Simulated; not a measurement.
# Cost against accuracy in the optics of RbScS2

Settings are changed, step by step, from a base run on RbScS2.

Calculated with an electronic-structure code; DFT, PBE, plane-wave PAW, default files, scalar-relativistic, independent-particle optical response without local fields.

## (1) The structure

The structure is trigonal, space group R-3m (No. 166). Conventional cell: a = 3.830 Å, b = 3.830 Å, c = 22.656 Å, α = 90.00°, β = 90.00°, γ = 120.00°. Rb has 6 S at 3.25 Å nearest. Sc has 6 S at 2.61 Å nearest. Nearest to S lie 3 Sc at 2.61 Å and 3 Rb at 3.25 Å. Farther neighbours and most contacts between anions are not listed.

## (2) Spectrum

With the density converged, the vertical transitions are summed over the zone.

Input file input.yaml:

```yaml
crystal:
  lattice:
    - [1.91495, 1.105596898, 7.552]
    - [-1.91495, 1.105596898, 7.552]
    - [0.0, -2.211193796, 7.552]
  atoms:
    - { symbol: Rb, position: [0.0, 0.0, 0.0] }
    - { symbol: Sc, position: [0.5, 0.5, 0.5] }
    - { symbol: S, position: [0.77189, 0.77189, 0.77189] }
    - { symbol: S, position: [0.22811, 0.22811, 0.22811] }
kpoints:
  mp_grid: { grid: [7, 7, 7] }
scf:
  occupations: { method: fixed }
hamiltonian:
  xc: pbe
  pseudopotentials: { kind: paw }
output:
  optics:
    e_range: [0, 14]
    de: 0.05
    sigma: 0.1
    nscf_kmesh: { grid: [8, 8, 8] }
    bands: { spectra_wanted_up_to: 14 }
```

Started as:

```
dft run input.yaml --threads 4 --pin off --max-ram 8192MiB --backend cpu --events-out ev --progress --plain --runs-dir out
```

Numbers of over 12 decimals in the logs are rounded to 6 here.

What it wrote:

```text
[...]
Crystal: 4 atoms, lattice volume = 95.933 Å³
Basis set: ecut = 420 eV, 1885 PW (Γ), FFT grids on a1−a3, a2−a3, a3
Bands: 20, of which v1, the nominal top of the filled ones, is band 16 counted from 1 (15 counted from 0)
[...]
Space group: R-3m (ITA 166), of the structure as read, at distance tolerance 4.6e-5 Å
k-points: 44 of 343
[...]
preconditioner: auto → Resta (q_TF=auto, 2.272 Å⁻¹)  ε∞=4.8  [insulator: Δε(μ)=1.758 eV  Ē_g=9.099 eV  n_scr=22 (ndim 8)  ℏωp=17.8 eV  f_vac=0.015  ε∞_Penn≈4.8]
[...]
SCF 1 converged in 8 iterations: F = -7214.183773 eV  dr2 = 5.35e-12
[...]
SCF converged after 8 iterations
Free energy (F): -7214.183773 eV
[...]
Fermi energy:    6.461890 eV
[...]
(head of the table of spectra)
# eps_inf(xx yy zz) = 6.668218 6.668218 5.784464
# eps_inf_bands = all
# eps_inf_summed_bands(xx yy zz) = 6.646663 6.646663 5.762261
# eps_inf_completed(xx yy zz) = 6.668218 6.668218 5.784464
# k_sum = mesh_cells
# eps2_relative_error = 0.0009
# eps_inf_relative_error = 0.0038
# f_sum_n_eff(xx yy zz) = 25.001182 25.001182 24.949827 of n_electrons = 32.000000
# f_sum_n_eff_momentum_only(xx yy zz) = 27.011898 27.011898 26.978434
# n_bands = 47
# n_bands_set_by = photon_energy
# valid_up_to_ev = 19.894456
# evaluated_top_ev = 71.650000
# all_electron_strengths = true
# band_completion = completed
# lanczos_steps = 7
# wanted_up_to_ev = 14.000000
# change_inside_cells = 0.0001 (estimated)
```

The job ended after 73 s (4 threads of Intel Xeon at 2.50GHz (Skylake/Cascade Lake), shared host; peak memory 1.3 GiB).

This step gave:

```
electronic dielectric constant ε∞, mean over x, y and z (by symmetry where fewer were run)                                                          : 6.374
absorption onset, first axis (α over 10⁴ cm⁻¹, or the direct gap if that lies higher)                                                               : 2.483 eV
main peak of Im epsilon, first axis                                                                                                                 : 2.900 eV
photocurrent from vertical transitions in a film 500 nm thick on a perfect mirror (two passes), AM1.5G, no front reflection, all carriers collected : 6.409 mA/cm²
least direct gap on the mesh                                                                                                                        : 2.483 eV
bands summed                                                                                                                                        : 47
spectra valid up to                                                                                                                                 : 19.89 eV
program's estimate of the k-sum error in Im epsilon                                                                                                 : 0.09 %
electrons in the f-sum                                                                                                                              : 25.00
```

Table of Im ε by photon energy; read off at these points:

```csv
photon energy (eV),E ∥ x or y,E ∥ z
2.250,4.5e-4,1.5e-5
2.500,1.48,0.277
2.750,8.82,3.33
2.900,11.6,4.15
3.000,11.1,4.41
3.250,7.47,4.03
3.500,3.95,3.45
3.750,3.52,3.78
4.000,3.90,3.39
4.250,6.06,3.76
4.500,8.36,5.77
4.550,8.55,6.51
4.750,8.46,9.70
5.000,6.77,6.83
5.250,6.51,5.56
5.500,6.71,5.73
5.750,6.00,5.66
6.000,6.73,4.43
6.050,6.78,4.34
6.250,4.53,4.20
6.500,2.34,4.56
6.750,2.21,4.28
7.000,2.08,4.90
7.250,3.68,5.64
7.500,5.38,7.23
7.650,4.91,7.25
7.750,4.36,6.99
8.000,2.61,6.05
8.250,2.66,4.71
8.500,2.89,3.87
8.750,3.06,2.74
9.000,3.25,3.56
9.100,3.38,3.30
9.250,3.05,2.63
9.500,2.90,2.81
9.750,3.15,2.94
10.000,2.64,2.61
10.250,2.28,2.50
10.500,2.17,2.47
10.750,2.23,2.04
11.000,2.22,2.42
11.250,2.32,2.47
11.500,2.13,2.11
11.750,1.95,1.95
12.000,2.05,1.92
12.250,2.05,1.89
12.500,1.87,1.67
12.750,1.91,1.48
13.000,1.80,1.36
13.250,1.42,1.16
13.500,1.19,1.22
13.750,1.23,1.08
14.000,1.60,0.823
```

## (3) Scissors of 0.4 eV

A scissors shift moves all empty bands up rigidly, as a cheap stand-in for the quasiparticle correction.

Edit input.yaml of step 2 so:

```diff
@@ -22,2 +22,3 @@
     sigma: 0.1
+    scissors: 0.4
     nscf_kmesh: { grid: [8, 8, 8] }
```

What it wrote:

```text
[...]
Crystal: 4 atoms, lattice volume = 95.933 Å³
Basis set: ecut = 420 eV, 1885 PW (Γ), FFT grids on a1−a3, a2−a3, a3
Bands: 20, of which v1, the nominal top of the filled ones, is band 16 counted from 1 (15 counted from 0)
[...]
k-points: 44 of 343
[...]
SCF 1 converged in 8 iterations: F = -7214.183773 eV  dr2 = 5.35e-12
[...]
SCF converged after 8 iterations
Free energy (F): -7214.183773 eV
[...]
Fermi energy:    6.461890 eV
[...]
(head of the table of spectra)
# eps_inf(xx yy zz) = 6.229252 6.229252 5.463078
# eps_inf_bands = all
# eps_inf_summed_bands(xx yy zz) = 6.205304 6.205304 5.438679
# eps_inf_completed(xx yy zz) = 6.229252 6.229252 5.463078
# k_sum = mesh_cells
# eps2_relative_error = 0.0009
# eps_inf_relative_error = 0.0039
# f_sum_n_eff(xx yy zz) = 24.858603 24.858603 24.812942 of n_electrons = 32.000000
# f_sum_n_eff_momentum_only(xx yy zz) = 26.810908 26.810908 26.790007
# n_bands = 45
# n_bands_set_by = photon_energy
# valid_up_to_ev = 18.322608
# evaluated_top_ev = 70.350000
# all_electron_strengths = true
# band_completion = completed
# lanczos_steps = 7
# wanted_up_to_ev = 14.000000
# change_inside_cells = 0.0001 (estimated)
```

It took 63 s on 4 threads; peak memory 1.3 GiB; 4 min of CPU time.

This step gave:

```
electronic dielectric constant ε∞, mean over x, y and z (by symmetry where fewer were run)                                                          : 5.974
absorption onset, first axis (α over 10⁴ cm⁻¹, or the direct gap if that lies higher)                                                               : 2.883 eV
main peak of Im epsilon, first axis                                                                                                                 : 3.300 eV
photocurrent from vertical transitions in a film 500 nm thick on a perfect mirror (two passes), AM1.5G, no front reflection, all carriers collected : 2.539 mA/cm²
least direct gap on the mesh                                                                                                                        : 2.883 eV
bands summed                                                                                                                                        : 45
spectra valid up to                                                                                                                                 : 18.32 eV
electrons in the f-sum                                                                                                                              : 24.86
```

The runs together, line E ∥ x or y. Table of Im ε, E ∥ x or y by photon energy; read off at these points:

```csv
photon energy (eV),base run,scissors of 0.4 eV
2.250,4.5e-4,0
2.500,1.48,0
2.750,8.82,0.0365
2.900,11.6,1.48
3.000,11.1,4.24
3.250,7.47,11.4
3.300,6.35,11.6
3.500,3.95,10.3
3.750,3.52,5.46
4.000,3.90,3.58
4.250,6.06,3.54
4.500,8.36,5.05
4.550,8.55,5.61
4.750,8.46,6.67
4.950,7.09,8.55
5.000,6.77,8.49
5.250,6.51,7.84
5.500,6.71,6.32
5.750,6.00,6.90
6.000,6.73,7.01
6.050,6.78,6.97
6.250,4.53,5.26
6.500,2.34,6.25
6.750,2.21,3.63
7.000,2.08,2.21
7.250,3.68,2.08
7.500,5.38,2.43
7.750,4.36,4.56
8.000,2.61,5.15
8.250,2.66,3.63
8.500,2.89,2.33
8.750,3.06,2.83
9.000,3.25,3.12
9.100,3.38,3.11
9.250,3.05,3.03
9.500,2.90,3.38
9.750,3.15,2.80
10.000,2.64,3.19
10.250,2.28,3.00
10.500,2.17,2.39
10.750,2.23,2.30
11.000,2.22,2.13
11.250,2.32,2.25
11.500,2.13,2.30
11.750,1.95,2.27
12.000,2.05,1.98
12.250,2.05,1.98
12.500,1.87,2.17
12.750,1.91,1.92
13.000,1.80,1.90
13.250,1.42,1.92
13.500,1.19,1.66
13.750,1.23,1.30
14.000,1.60,1.15
```

ε∞ goes from 6.37 to 5.97, the least direct gap goes from 2.48 to 2.88 eV, the onset goes from 2.48 to 2.88 eV and the main peak goes from 2.90 to 3.30 eV, at about the same cost.

## (4) Scissors of 0.8 eV

Edit input.yaml of step 3 so:

```diff
@@ -22,3 +22,3 @@
     sigma: 0.1
-    scissors: 0.4
+    scissors: 0.8
     nscf_kmesh: { grid: [8, 8, 8] }
```

What it wrote:

```text
[...]
Crystal: 4 atoms, lattice volume = 95.933 Å³
Basis set: ecut = 420 eV, 1885 PW (Γ), FFT grids on a1−a3, a2−a3, a3
Bands: 20, of which v1, the nominal top of the filled ones, is band 16 counted from 1 (15 counted from 0)
[...]
k-points: 44 of 343
[...]
SCF 1 converged in 8 iterations: F = -7214.183773 eV  dr2 = 5.35e-12
[...]
SCF converged after 8 iterations
Free energy (F): -7214.183773 eV
[...]
Fermi energy:    6.461890 eV
[...]
(head of the table of spectra)
# eps_inf(xx yy zz) = 5.863541 5.863541 5.188917
# eps_inf_bands = all
# eps_inf_summed_bands(xx yy zz) = 5.838223 5.838223 5.163144
# eps_inf_completed(xx yy zz) = 5.863541 5.863541 5.188917
# k_sum = mesh_cells
# eps2_relative_error = 0.0009
# eps_inf_relative_error = 0.0039
# f_sum_n_eff(xx yy zz) = 24.777896 24.777896 24.732046 of n_electrons = 32.000000
# f_sum_n_eff_momentum_only(xx yy zz) = 26.692578 26.692578 26.674077
# n_bands = 44
# n_bands_set_by = photon_energy
# valid_up_to_ev = 18.687457
# evaluated_top_ev = 70.150000
# all_electron_strengths = true
# band_completion = completed
# lanczos_steps = 7
# wanted_up_to_ev = 14.000000
# change_inside_cells = 0.0001 (estimated)
```

Run time: 71 s. Hardware: 4 threads; peak memory 1.3 GiB; 4.6 min of CPU time.

Read-outs, printed or worked out from the files:

```
electronic dielectric constant ε∞, mean over x, y and z (by symmetry where fewer were run)                                                          : 5.639
absorption onset, first axis (α over 10⁴ cm⁻¹, or the direct gap if that lies higher)                                                               : 3.283 eV
main peak of Im epsilon, first axis                                                                                                                 : 3.700 eV
photocurrent from vertical transitions in a film 500 nm thick on a perfect mirror (two passes), AM1.5G, no front reflection, all carriers collected : 0.8607 mA/cm²
least direct gap on the mesh                                                                                                                        : 3.283 eV
bands summed                                                                                                                                        : 44
spectra valid up to                                                                                                                                 : 18.69 eV
electrons in the f-sum                                                                                                                              : 24.78
```

The Im ε, E ∥ x or y has structure finer than the step of the table below, so its rows give means over 0.5 eV, whole bins alone (the curve runs from 0 to 14 eV). Peaks (eV: height): base run 2.90: 11.6, 4.55: 8.55, 6.05: 6.78, 7.50: 5.38; scissors of 0.8 eV 3.70: 11.6, 5.35: 8.55, 6.85: 6.78, 8.30: 5.38.

The runs together, line E ∥ x or y. Im ε, E ∥ x or y against photon energy; means over each step:

```csv
photon energy (eV),base run,scissors of 0.8 eV
2.0,2.5e-5,0
2.5,2.65,0
3.0,10.3,0.0521
3.5,4.47,6.95
4.0,4.40,8.23
4.5,7.76,3.64
5.0,7.03,5.69
5.5,6.76,8.18
6.0,5.79,6.61
6.5,2.81,6.28
7.0,2.38,4.99
7.5,4.83,2.20
8.0,2.95,3.36
8.5,2.94,4.47
9.0,3.19,2.61
9.5,2.99,3.05
10.0,2.66,3.10
10.5,2.21,3.05
11.0,2.27,2.38
11.5,2.11,2.20
12.0,2.05,2.28
12.5,1.91,2.00
13.0,1.75,2.04
13.5,1.23,1.90
```

ε∞ goes from 6.37 to 5.64, the least direct gap goes from 2.48 to 3.28 eV, the onset goes from 2.48 to 3.28 eV and the main peak goes from 2.90 to 3.70 eV, at about the same cost.

## (5) Scissors of 1.2 eV

Edit input.yaml of step 4 so:

```diff
@@ -22,3 +22,3 @@
     sigma: 0.1
-    scissors: 0.8
+    scissors: 1.2
     nscf_kmesh: { grid: [8, 8, 8] }
```

What it wrote:

```text
[...]
Crystal: 4 atoms, lattice volume = 95.933 Å³
Basis set: ecut = 420 eV, 1885 PW (Γ), FFT grids on a1−a3, a2−a3, a3
Bands: 20, of which v1, the nominal top of the filled ones, is band 16 counted from 1 (15 counted from 0)
[...]
k-points: 44 of 343
[...]
SCF 1 converged in 8 iterations: F = -7214.183773 eV  dr2 = 5.35e-12
[...]
SCF converged after 8 iterations
Free energy (F): -7214.183773 eV
[...]
Fermi energy:    6.461890 eV
[...]
(head of the table of spectra)
# eps_inf(xx yy zz) = 5.552847 5.552847 4.951252
# eps_inf_bands = all
# eps_inf_summed_bands(xx yy zz) = 5.526034 5.526034 4.923635
# eps_inf_completed(xx yy zz) = 5.552847 5.552847 4.951252
# k_sum = mesh_cells
# eps2_relative_error = 0.0009
# eps_inf_relative_error = 0.0039
# f_sum_n_eff(xx yy zz) = 24.696011 24.696011 24.629631 of n_electrons = 32.000000
# f_sum_n_eff_momentum_only(xx yy zz) = 26.573484 26.573484 26.532306
# n_bands = 43
# n_bands_set_by = photon_energy
# valid_up_to_ev = 18.310372
# evaluated_top_ev = 70.150000
# all_electron_strengths = true
# band_completion = completed
# lanczos_steps = 7
# wanted_up_to_ev = 14.000000
# change_inside_cells = 0.0001 (estimated)
```

Run time: 65 s. Hardware: 4 threads; peak memory 1.3 GiB; 4.1 min of CPU time.

Read-outs, printed or worked out from the files:

| Quantity | Value |
| --- | --- |
| electronic dielectric constant ε∞, mean over x, y and z (by symmetry where fewer were run) | 5.352 |
| absorption onset, first axis (α over 10⁴ cm⁻¹, or the direct gap if that lies higher) | 3.683 eV |
| main peak of Im epsilon, first axis | 4.100 eV |
| photocurrent from vertical transitions in a film 500 nm thick on a perfect mirror (two passes), AM1.5G, no front reflection, all carriers collected | 0.1997 mA/cm² |
| least direct gap on the mesh | 3.683 eV |
| bands summed | 43 |
| spectra valid up to | 18.31 eV |
| electrons in the f-sum | 24.70 |

The Im ε, E ∥ x or y has structure finer than the step of the table below, so its rows give means over 0.5 eV, whole bins alone (the curve runs from 0 to 14 eV). Peaks (eV: height): base run 2.90: 11.6, 4.55: 8.55, 6.05: 6.78, 7.50: 5.38; scissors of 1.2 eV 4.10: 11.6, 5.75: 8.55, 7.25: 6.78, 8.70: 5.38.

The runs together, line E ∥ x or y. Im ε, E ∥ x or y against photon energy; means over each step:

```csv
photon energy (eV),base run,scissors of 1.2 eV
2.0,2.5e-5,0
2.5,2.65,0
3.0,10.3,0
3.5,4.47,0.369
4.0,4.40,8.84
4.5,7.76,6.81
5.0,7.03,3.64
5.5,6.76,6.55
6.0,5.79,7.88
6.5,2.81,6.60
7.0,2.38,6.25
7.5,4.83,4.15
8.0,2.95,2.14
8.5,2.94,4.00
9.0,3.19,3.93
9.5,2.99,2.67
10.0,2.66,3.11
10.5,2.21,3.03
11.0,2.27,3.00
11.5,2.11,2.28
12.0,2.05,2.21
12.5,1.91,2.26
13.0,1.75,1.98
13.5,1.23,2.00
```

ε∞ goes from 6.37 to 5.35, the least direct gap goes from 2.48 to 3.68 eV, the onset goes from 2.48 to 3.68 eV and the main peak goes from 2.90 to 4.10 eV, at about the same cost.

## (6) Scissors of 1.6 eV

Edit input.yaml of step 5 so:

```diff
@@ -22,3 +22,3 @@
     sigma: 0.1
-    scissors: 1.2
+    scissors: 1.6
     nscf_kmesh: { grid: [8, 8, 8] }
```

What it wrote:

```text
[...]
Crystal: 4 atoms, lattice volume = 95.933 Å³
Basis set: ecut = 420 eV, 1885 PW (Γ), FFT grids on a1−a3, a2−a3, a3
Bands: 20, of which v1, the nominal top of the filled ones, is band 16 counted from 1 (15 counted from 0)
[...]
k-points: 44 of 343
[...]
SCF 1 converged in 8 iterations: F = -7214.183773 eV  dr2 = 5.35e-12
[...]
SCF converged after 8 iterations
Free energy (F): -7214.183773 eV
[...]
Fermi energy:    6.461890 eV
[...]
(head of the table of spectra)
# eps_inf(xx yy zz) = 5.284740 5.284740 4.742749
# eps_inf_bands = all
# eps_inf_summed_bands(xx yy zz) = 5.258160 5.258160 4.715386
# eps_inf_completed(xx yy zz) = 5.284740 5.284740 4.742749
# k_sum = mesh_cells
# eps2_relative_error = 0.0009
# eps_inf_relative_error = 0.0042
# f_sum_n_eff(xx yy zz) = 24.696011 24.696011 24.629631 of n_electrons = 32.000000
# f_sum_n_eff_momentum_only(xx yy zz) = 26.573484 26.573484 26.532306
# n_bands = 43
# n_bands_set_by = photon_energy
# valid_up_to_ev = 18.710372
# evaluated_top_ev = 70.550000
# all_electron_strengths = true
# band_completion = completed
# lanczos_steps = 6
# wanted_up_to_ev = 14.000000
# change_inside_cells = 0.0001 (estimated)
```

Elapsed: 67 s, on 4 threads; peak memory 1.3 GiB; 4.3 min of CPU time.

Numbers from this step:

- electronic dielectric constant ε∞, mean over x, y and z (by symmetry where fewer were run): 5.104
- absorption onset, first axis (α over 10⁴ cm⁻¹, or the direct gap if that lies higher): 4.083 eV
- main peak of Im epsilon, first axis: 4.500 eV
- least direct gap on the mesh: 4.083 eV
- spectra valid up to: 18.71 eV

(Continued in part 2 of 2.)

[Logs are printed without paths, hosts, clocks, repeated set-up lines and the standing remarks that a program may print on its own settings, such as how far it seeks lower states.]

[Hosts, paths, dates, database ids (printed as entryN), source tags and the programs' standing remarks are cut or masked in the printed files.]
